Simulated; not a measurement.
# Settings and their price: liquid ethylene carbonate at 313 K (180 atoms)

Density of this cell: 1.32 g/cm³. The cell holds 180 atoms: 54 O, 54 C and 72 H. Its edges and angles: a = 12.584 Å, b = 12.584 Å, c = 12.584 Å, α = 90.0°, β = 90.0°, γ = 90.0°. 18 ethylene carbonate placed at random, at 1.32 g/cm³; overlaps pushed apart, then 10 ps at 413 K with MMFF94 bonds, angles, torsions, charges and radii (Halgren, J. Comput. Chem. 17, 490 (1996)) in harmonic and 12-6 forms. Snapshot after 20 ps at 313 K and fixed volume. The starting density is a measured one.

Geometry: as built.

Reference run: Kohn-Sham DFT, PBE+D4, PAW (set soft_2), plane waves, cutoff 420 eV, Γ point, fixed occupations.

| Property | Result |
| --- | --- |
| r.m.s. force component | 1.128 eV/Å |
| pressure | 2.786 GPa |
| gap (highest filled to lowest empty level) | 5.101 eV |
| SCF cycles | 11 |
| time | 9.4 s on 8 threads of AMD EPYC 9R45, shared host |

**Question.** The same geometry is run again with each of these changes. How far do the results move, and how long does each run take?
- accuracy high
- own harder PAW set (930 eV)
- support functions medium
- dispersion D3(BJ)+ATM

Differences are against the plane-wave reference (Kohn-Sham DFT, PBE+D4, PAW (set soft_2), plane waves), whose r.m.s. force component is 1.13 eV/Å. Energies are set beside the reference only for runs with its functional, potentials and electron count. Times are for 8 threads of AMD EPYC 9R45, shared host. The reference's time includes grids, which some other runs skip.

| run | Δ force, r.m.s. (meV/Å) | share of r.m.s. force (%) | Δ energy (meV/atom) | Δ pressure (GPa) | Δ gap (eV) | cycles | time | host memory (GiB) |
| --- | --- | --- | --- | --- | --- | --- | --- | --- |
| reference | - | - | - | - | - | 11 | 9.4 s | 3.0 |
| accuracy high | 0.004 | 4.0e-4 | 0 | 0 | 0 | 13 | 9.2 s | 3.1 |
| own harder PAW set (930 eV) | 15.5 | 1.37 | - | 0.0447 | 0.005 | 13 | 25 s | 8.7 |
| support functions medium | 6.25 | 0.554 | -4.87 | -0.0286 | -5.0e-4 | 14 | 42 s | 4.0 |
| dispersion D3(BJ)+ATM | 14.4 | 1.27 | - | 0.121 | 0 | 11 | 7.8 s | 3.0 |

Among the changes of functional, dispersion, potentials or spin set against this reference, own harder PAW set (930 eV) moves the forces most, by 15 meV/Å r.m.s. (1.4 %). Among numerical settings the force difference runs from 0.004 meV/Å (accuracy high) to 6.3 meV/Å (support functions medium). At 180 atoms the run with support functions medium takes roughly 4.4 times the time of plane waves (whose run also made extra analyses, so the like-for-like ratio is larger), in 14 SCF cycles against 11. In energy the support functions at preset levels lie below plane waves at 420 eV. Their grid holds more waves than that cutoff, so part of the difference is likely the reference's own basis error. 

[Hosts, paths, dates, database ids (printed as entryN), source tags and the programs' standing remarks are cut or masked in the printed files.]

[The MMFF94 radii named for the starting cell were scaled by 0.96; in molecules described by MMFF94, hydrogen bound to N, O or S took a small fixed 12-6 site in their place.]
